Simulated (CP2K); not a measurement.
# Core excitations of carbon monoxide

Where do the core excitations of carbon monoxide lie (C K edge), and which settings decide that? Measured (NEXAFS, total electron yield, reported in First in-flight synchrotron X-ray absorption and photoemission study of carbon soot nanoparticles, pmc:5121651, 2016): C 1s → π* at 287.3 eV.

Calculated with CP2K 2026.2; linear-response TDDFT with core-valence separation, all-electron GAPW.

## (1) Starting point

Bond lengths: C1–O2 1.128 Å.

## (2) Geometry

The start structure is a rough guess, built from the bonding pattern.

File run.inp:

```
&GLOBAL
  PROJECT mol
  RUN_TYPE GEO_OPT
  PRINT_LEVEL LOW
  PREFERRED_DIAG_LIBRARY SCALAPACK
&END GLOBAL
&MOTION
  &GEO_OPT
    OPTIMIZER BFGS
    MAX_ITER 60
    MAX_FORCE 6.0E-4
    MAX_DR 6.0E-3
    RMS_DR 3.0E-3
  &END GEO_OPT
&END MOTION
&FORCE_EVAL
  &DFT
    BASIS_SET_FILE_NAME BASIS_MOLOPT_UZH
    POTENTIAL_FILE_NAME POTENTIAL_UZH
    CHARGE 0
    &MGRID
      CUTOFF 320
      REL_CUTOFF 40
    &END MGRID
    &SCF
      EPS_SCF 1.0E-6
      MAX_SCF 60
    &END SCF
    &XC
      &XC_FUNCTIONAL PBE
      &END XC_FUNCTIONAL
    &END XC
  &END DFT
  &SUBSYS
    &CELL
      ABC 9 9 9
      PERIODIC XYZ
    &END CELL
    &TOPOLOGY
      &CENTER_COORDINATES
      &END CENTER_COORDINATES
    &END TOPOLOGY
    &COORD
      C     0.564100    0.000000    0.000000
      O    -0.564100    0.000000    0.000000
    &END COORD
    &KIND C
      BASIS_SET TZV2P-MOLOPT-PBE-GTH-q4
      POTENTIAL GTH-PBE-q4
    &END KIND
    &KIND O
      BASIS_SET TZV2P-MOLOPT-PBE-GTH-q6
      POTENTIAL GTH-PBE-q6
    &END KIND
  &END SUBSYS
&END FORCE_EVAL
```

On the command line:

```console
$ OMP_NUM_THREADS=2 cp2k.psmp -i run.inp -o run.out
```

Numbers of over 12 decimals in the logs are rounded to 6 here.

What it wrote:

```text
 [... set-up and first SCF ...]
    12 DIIS/Diag.  0.14E-05    0.3     0.00000053       -21.6790976235 -5.00E-11
  *** SCF run converged in    12 steps ***
  Electronic density on regular grids:         -9.9999999809        0.0000000191
  Core density on regular grids:                9.9999999995       -0.0000000005
  Total charge density on r-space grids:        0.0000000187
  Total charge density g-space grids:           0.0000000187
  Overlap energy of the core charge distribution:               3.71481e-06
[...]
Total charge density on r-space grids:        0.0000000519
  Total charge density g-space grids:           0.0000000519
  Overlap energy of the core charge distribution:               2.58333e-06
  Self energy of the core charge distribution:                -54.873384
  Core Hamiltonian energy:                                     15.647149
  Hartree energy:                                              22.619008
  Exchange-correlation energy:                                 -5.072454
  Total energy:                                               -21.679678
 ENERGY| Total FORCE_EVAL ( QS ) energy [hartree]            -21.679678
```

Run time: 20 s. Hardware: 2 threads of Arm Neoverse V1, shared host; peak memory 0.49 GiB; 36 s of CPU time.

The optimisation converged. Bond lengths (Å): C1–O2 1.143.

## (3) C K edge, PBEh(45%), aug-cc-pVTZ

One atom of each bonding pattern is excited: C1 (bonded to O).

File run.inp:

```
&GLOBAL
  PROJECT mol
  RUN_TYPE ENERGY
  PRINT_LEVEL LOW
  PREFERRED_DIAG_LIBRARY SCALAPACK
&END GLOBAL
&FORCE_EVAL
  &DFT
    BASIS_SET_FILE_NAME EMSL_BASIS_SETS
    POTENTIAL_FILE_NAME POTENTIAL
    AUTO_BASIS RI_XAS MEDIUM
    CHARGE 0
    &MGRID
      CUTOFF 300
      REL_CUTOFF 50
      NGRIDS 5
    &END MGRID
    &QS
      METHOD GAPW
    &END QS
    &POISSON
      PERIODIC NONE
      PSOLVER WAVELET
    &END POISSON
    &SCF
      SCF_GUESS ATOMIC
      EPS_SCF 1.0E-07
      MAX_SCF 60
    &END SCF
    &XC
      &XC_FUNCTIONAL
        &HYB_GGA_XC_PBEH
          _BETA 0.45
        &END HYB_GGA_XC_PBEH
      &END XC_FUNCTIONAL
      &HF
        FRACTION 0.45
        &MEMORY
          MAX_MEMORY 3600
        &END MEMORY
      &END HF
    &END XC
    &XAS_TDP
      &DONOR_STATES
        DEFINE_EXCITED BY_INDEX
        ATOM_LIST 1
        STATE_TYPES 1s
        N_SEARCH 2
        LOCALIZE
      &END DONOR_STATES
      TAMM_DANCOFF T
      N_EXCITED 30
      GRID C 150 200
      &KERNEL
        RI_REGION 3
        &XC_FUNCTIONAL
          &HYB_GGA_XC_PBEH
            _BETA 0.45
          &END HYB_GGA_XC_PBEH
        &END XC_FUNCTIONAL
        &EXACT_EXCHANGE
          FRACTION 0.45
        &END EXACT_EXCHANGE
      &END KERNEL
    &END XAS_TDP
    &LOCALIZE
    &END LOCALIZE
  &END DFT
  &SUBSYS
    &CELL
      ABC 10 10 10
      PERIODIC NONE
    &END CELL
    &TOPOLOGY
      &CENTER_COORDINATES
      &END CENTER_COORDINATES
    &END TOPOLOGY
    &COORD
      C     0.571377    0.000000    0.000000
      O    -0.571377   -0.000000   -0.000000
    &END COORD
    &KIND C
      BASIS_SET aug-cc-pVTZ
      POTENTIAL ALL
    &END KIND
    &KIND O
      BASIS_SET aug-cc-pVTZ
      POTENTIAL ALL
    &END KIND
  &END SUBSYS
&END FORCE_EVAL
```

What it wrote:

```text
[banner, memory and clock lines left out]
 [... set-up lines ...]
 [... banner ...]
 TOTAL NUMBERS AND MAXIMUM NUMBERS
  Total number of            - Atomic kinds:                                   2
                             - Atoms:                                          2
                             - Shell sets:                                    26
                             - Shells:                                        28
                             - Primitive Cartesian functions:                 44
                             - Cartesian basis functions:                    110
                             - Spherical basis functions:                     92
  Maximum angular momentum of the orbital basis functions:                     3
 SCF PARAMETERS         Density guess:                                    ATOMIC
                        max_scf:                                              60
                        max_scf_history:                                       0
                        max_diis:                                              4
                        eps_scf:                                        1.00E-07
                        eps_scf_history:                                0.00E+00
                        eps_diis:                                       1.00E-01
                        eps_eigval:                                     1.00E-05
                        level_shift [a.u.]:                             0.000000
                        Mixing method:                           DIRECT_P_MIXING
                        No outer SCF
 Extrapolation method: initial_guess
 Number of electrons:                                                         14
 Number of occupied orbitals:                                                  7
 Number of molecular orbitals:                                                 7
 Number of orbital functions:                                                 92
 Number of independent orbital functions:                                     92
 SCF WAVEFUNCTION OPTIMIZATION
  Step     Update method      Time    Convergence         Total energy    Change
     1 P_Mix/Diag. 0.40E+00    4.4     0.18544689      -113.3299347578 -1.13E+02
     2 P_Mix/Diag. 0.40E+00    0.9     0.11443942      -113.2430865853  8.68E-02
     3 P_Mix/Diag. 0.40E+00    0.9     0.06980497      -113.2197211617  2.34E-02
     4 DIIS/Diag.  0.75E-02    0.9     0.04285905      -113.2159168465  3.80E-03
     5 DIIS/Diag.  0.15E-01    0.9     0.01425144      -113.2247838309 -8.87E-03
     6 DIIS/Diag.  0.34E-01    0.9     0.01319072      -113.2239874239  7.96E-04
     7 DIIS/Diag.  0.17E-01    0.9     0.01220461      -113.2247426070 -7.55E-04
     8 DIIS/Diag.  0.52E-03    0.8     0.00034698      -113.2249781871 -2.36E-04
     9 DIIS/Diag.  0.20E-03    0.8     0.00002550      -113.2249783525 -1.65E-07
    10 DIIS/Diag.  0.55E-04    0.8     0.00000995      -113.2249783611 -8.57E-09
    11 DIIS/Diag.  0.61E-05    0.8     0.00000126      -113.2249783619 -8.01E-10
    12 DIIS/Diag.  0.16E-05    0.8     0.00000038      -113.2249783619 -1.49E-11
    13 DIIS/Diag.  0.54E-07    0.8     9.2161E-09      -113.2249783619 -5.68E-13
  *** SCF run converged in    13 steps ***
  Electronic density on regular grids:        -10.1834447215        3.8165552785
  Core density on regular grids:               14.0000000000        0.0000000000
  Hard and soft densities (Lebedev):          -67.0761076887      -63.2595530447
  Total Rho_soft + Rho1_hard - Rho1_soft      -13.9999993655
  Total charge density (r-space):               0.0000006345
  Total Rho_soft + Rho0_soft (g-space):         0.0000004863
  Overlap energy of the core charge distribution:               9.91871e-06
  Self energy of the core charge distribution:               -102.022867
  Core Hamiltonian energy:                                    -14.167285
  Hartree energy:                                              20.997747
  Exchange-correlation energy:                                 -3.015575
  Hartree-Fock Exchange energy:                                -5.982885
  GAPW| Exc from hard and soft atomic rho1:                    -4.747874
  GAPW| local Eh = 1 center integrals:                         -4.286249
  Total energy:                                              -113.224978
  !===========================================================================!
  !                              XAS TDP                                      !
  !    Starting TDDFPT driven X-rays absorption spectroscopy calculations     !
  !===========================================================================!
  # Create and initialize the XAS_TDP environment
 LOCALIZE| The spread relative to a set of orbitals is computed
 LOCALIZE| Orbitals to be localized: Those with index between          1 and        2
 LOCALIZE| Spread defined by the Berry phase operator
 LOCALIZE| Optimal unitary transformation generated by Jacobi algorithm
  XAS_TDP| Reference calculation: Restricted Closed-Shell Kohn-Sham
  XAS_TDP| Tamm-Dancoff Approximation (TDA): On
  XAS_TDP| Transition Dipole Representation: VELOCITY
  XAS_TDP| EPS_PGF_XAS: 1.0E-05 (= EPS_PGF_ORB)
  XAS_TDP| EPS_FILTER: 1.0E-10
  XAS_TDP| Radial Grid(s) Info: Kind,  na,  nr
                                   C, 150, 200
  XAS_TDP| RI Region's Radius:  3.00 Ang
  XAS_TDP| XC Kernel Functional(s) used for the kernel:
 [... set-up lines ...]
  XAS_TDP| Exact Exchange Kernel: Yes
  EXACT_EXCHANGE| Scale: 0.450
  EXACT_EXCHANGE| Potential : Coulomb
  EXACT_EXCHANGE| EPS_SCREENING: 1.0E-08
  XAS_TDP| Overlap matrix occupation:  1.00
  # Localizing core orbitals for better identification
    Spread Functional     sum_in -w_i ln(|z_in|^2)    sum_in w_i(1-|z_in|^2)
                          sum_in w_i(1-|z_in|^2)/n
    Initial Spread (Berry) :                 0.1520092947        0.1517780753
                                             0.0758890376
    Localization by iterative Jacobi rotation
    Localization  for spin   1 converged in      1 iterations
    Spread Functional     sum_in -w_i ln(|z_in|^2)    sum_in w_i(1-|z_in|^2)
                          sum_in w_i(1-|z_in|^2)/n
    Total Spread (Berry) :                   0.1520091376        0.1517779187
                                             0.0758889593
  # Diagonalize localized MOs wrt the KS matrix in the subspace of each excited
    atom for better donor state identification.
  # Assign the relevant subset of the    2  lowest energy MOs to excited atoms
                    Associated    Associated        Distance to   MO spread (Ang^2)
  Spin  MO index    atom index     atom kind    MO center (Ang)   -w_i ln(|z_ij|^2)
     1         2             1             C          4.003E-04           2.757E-02
  # Integrating the xc kernel on the atomic grids ...
      Excited atom, natoms in RI_REGION:
                 1                    2
  # Computing the RI 3-center Coulomb integrals ...
  # Computing the RI 3-center Exchange integrals for batch    1(/   1) of 1 atoms of kind: C
  # Start of calculations for donor state of type 1s for atom   1 of kind C
    The following localized MO(s) have been associated with the donor state(s)
    based on the overlap with the components of a minimal STO basis:
                                             Spin   MO index     overlap(sum)
                                                1          2          1.00606
    The next best overlap for spin 1 is 0.00000 for MO with index    1
    Mulliken population analysis retricted to the associated MO(s) yields:
                                                  Spin  MO index     charge
                                                     1         2      1.007
    Calculations done:
    First singlet XAS excitation energy (eV):                281.658688
  !===========================================================================!
  !     End of TDDFPT driven X-rays absorption spectroscopy calculations      !
  !===========================================================================!
 ENERGY| Total FORCE_EVAL ( QS ) energy [hartree]           -113.224978
```

The job ended after 20 s (2 threads; peak memory 1.1 GiB; 33 s of CPU time).

92 basis functions. The leading line of an atom is its first one with 35 % of the strongest within 2.5 eV of its lowest line over the strength cut. The first lines with a strength over 0.0015, states within 0.01 eV together:

```
            atom  energy (eV)  states  strength, one atom
C1 (bonded to O)       281.66       2              0.1626
                       287.76       1              0.0052
                       288.61       2              0.0130
                       292.34       1              0.0031
                       295.00       2              0.0352
                       296.81       2              0.0274
                       297.51       1              0.0079
```

On this uncorrected scale the thresholds (GW2X ionisation energy less its shift, from the run below) lie at C1 289.2 eV; lines above them are discretised continuum.

Broadened with Gaussians of full width 0.5 eV, alike atoms added (oscillator strength per eV; rows of zeros left out):

```
E (eV)    sum
281.00  0.003
281.25  0.048
281.50  0.230
281.75  0.278
282.00  0.085
282.25  0.007
287.25  0.001
287.50  0.005
287.75  0.010
288.00  0.006
288.25  0.007
288.50  0.022
288.75  0.020
289.00  0.005
292.00  0.002
292.25  0.005
292.50  0.004
292.75  0.001
294.50  0.004
294.75  0.034
295.00  0.067
295.25  0.033
295.50  0.004
```

## (4) GW2X correction, C K edge

Changed: GW2X switched on. The orbitals of the earlier run with this functional and basis are copied in, so most of the SCF is skipped.

run.inp, as its differences from that of step 3:

```diff
@@ -25,3 +25,3 @@
     &SCF
-      SCF_GUESS ATOMIC
+      SCF_GUESS RESTART
       EPS_SCF 1.0E-07
@@ -64,2 +64,4 @@
       &END KERNEL
+      &GW2X
+      &END GW2X
     &END XAS_TDP
```

What it wrote:

```text
 [... SCF ...]
 Total energy:                                              -113.224978
 [...]
  # Start of calculations for donor state of type 1s for atom   1 of kind C
    The following localized MO(s) have been associated with the donor state(s)
    based on the overlap with the components of a minimal STO basis:
                                             Spin   MO index     overlap(sum)
                                                1          2          1.00606
    The next best overlap for spin 1 is 0.00000 for MO with index    1
    Mulliken population analysis retricted to the associated MO(s) yields:
                                                  Spin  MO index     charge
                                                     1         2      1.007
    - GW2X correction for donor MO with spin  1 and MO index    2:
                             iteration                convergence (eV)
                                     1                       10.619489
                                     2                        1.004255
                                     3                        0.004408
      Final GW2X shift for this donor MO (eV):   7.523986
    Calculations done:
    First singlet XAS excitation energy (eV):                289.182674
    Ionization potentials for XPS (GW2X):                    296.725149
  !===========================================================================!
  !     End of TDDFPT driven X-rays absorption spectroscopy calculations      !
  !===========================================================================!
 ENERGY| Total FORCE_EVAL ( QS ) energy [hartree]           -112.773945
```

It took 10 s on 2 threads; peak memory 1.1 GiB.

The closing ENERGY line (-112.774 Ha) differs from the SCF total energy (-113.225 Ha); it is printed after the GW2X step and isn't used here.

Against PBEh(45%) in aug-cc-pVTZ, the leading line moves by +7.52 eV, to 289.18 eV.

```
atom  GW2X shift (eV)  core ionisation energy (eV)  leading line (eV)  term value (eV)
  C1             7.52                       296.73             289.18             7.55
```

## (5) Another functional, C K edge

Changed: functional from PBEh(45%) to PBE0.

run.inp, as its differences from that of step 3:

```diff
@@ -32,3 +32,2 @@
         &HYB_GGA_XC_PBEH
-          _BETA 0.45
         &END HYB_GGA_XC_PBEH
@@ -36,3 +35,3 @@
       &HF
-        FRACTION 0.45
+        FRACTION 0.25
         &MEMORY
@@ -57,3 +56,2 @@
           &HYB_GGA_XC_PBEH
-            _BETA 0.45
           &END HYB_GGA_XC_PBEH
@@ -61,3 +59,3 @@
         &EXACT_EXCHANGE
-          FRACTION 0.45
+          FRACTION 0.25
         &END EXACT_EXCHANGE
```

What it wrote:

```text
 [... SCF ...]
 Total energy:                                              -113.226320
 [...]
  # Start of calculations for donor state of type 1s for atom   1 of kind C
    The following localized MO(s) have been associated with the donor state(s)
    based on the overlap with the components of a minimal STO basis:
                                             Spin   MO index     overlap(sum)
                                                1          2          1.00844
    The next best overlap for spin 1 is 0.00000 for MO with index    1
    Mulliken population analysis retricted to the associated MO(s) yields:
                                                  Spin  MO index     charge
                                                     1         2      1.010
    Calculations done:
    First singlet XAS excitation energy (eV):                276.885600
  !===========================================================================!
  !     End of TDDFPT driven X-rays absorption spectroscopy calculations      !
  !===========================================================================!
 ENERGY| Total FORCE_EVAL ( QS ) energy [hartree]           -113.226320
```

The job ended after 20 s (2 threads; peak memory 1.1 GiB).

Against PBEh(45%) in aug-cc-pVTZ, the leading line moves by -4.77 eV, to 276.89 eV; the strength of C1's goes from 0.1626 to 0.1332. The next line of C1 over the strength cut lies 4.26 eV higher, against 6.10.

## (6) Another functional, C K edge

Changed: functional from PBEh(45%) to PBE.

run.inp, as its differences from that of step 3:

```diff
@@ -31,12 +31,5 @@
       &XC_FUNCTIONAL
-        &HYB_GGA_XC_PBEH
-          _BETA 0.45
-        &END HYB_GGA_XC_PBEH
+        &PBE
+        &END PBE
       &END XC_FUNCTIONAL
-      &HF
-        FRACTION 0.45
-        &MEMORY
-          MAX_MEMORY 3600
-        &END MEMORY
-      &END HF
     &END XC
@@ -56,9 +49,5 @@
         &XC_FUNCTIONAL
-          &HYB_GGA_XC_PBEH
-            _BETA 0.45
-          &END HYB_GGA_XC_PBEH
+          &PBE
+          &END PBE
         &END XC_FUNCTIONAL
-        &EXACT_EXCHANGE
-          FRACTION 0.45
-        &END EXACT_EXCHANGE
       &END KERNEL
```

What it wrote:

```text
 [... SCF ...]
 Total energy:                                              -113.230641
 [...]
  # Start of calculations for donor state of type 1s for atom   1 of kind C
    The following localized MO(s) have been associated with the donor state(s)
    based on the overlap with the components of a minimal STO basis:
                                             Spin   MO index     overlap(sum)
                                                1          2          1.01153
    The next best overlap for spin 1 is 0.00000 for MO with index    1
    Mulliken population analysis retricted to the associated MO(s) yields:
                                                  Spin  MO index     charge
                                                     1         2      1.013
    Calculations done:
    First singlet XAS excitation energy (eV):                270.619274
  !===========================================================================!
  !     End of TDDFPT driven X-rays absorption spectroscopy calculations      !
  !===========================================================================!
 ENERGY| Total FORCE_EVAL ( QS ) energy [hartree]           -113.230641
```

Elapsed: 14 s, on 2 threads; peak memory 0.83 GiB; 23 s of CPU time.

Against PBEh(45%) in aug-cc-pVTZ, the leading line moves by -11.04 eV, to 270.62 eV; the strength of C1's goes from 0.1626 to 0.0917. The next line of C1 over the strength cut lies 2.13 eV higher, against 6.10.

(Part 1 of 2 ends here.)

[Banner, clock and machine lines of the logs are left out without a mark of their own.]

[Logs are printed without paths, hosts, clocks, repeated set-up lines and the standing remarks that a program may print on its own settings, such as how far it seeks lower states.]

[Hosts, paths, dates, database ids (printed as entryN), source tags and the programs' standing remarks are cut or masked in the printed files.]
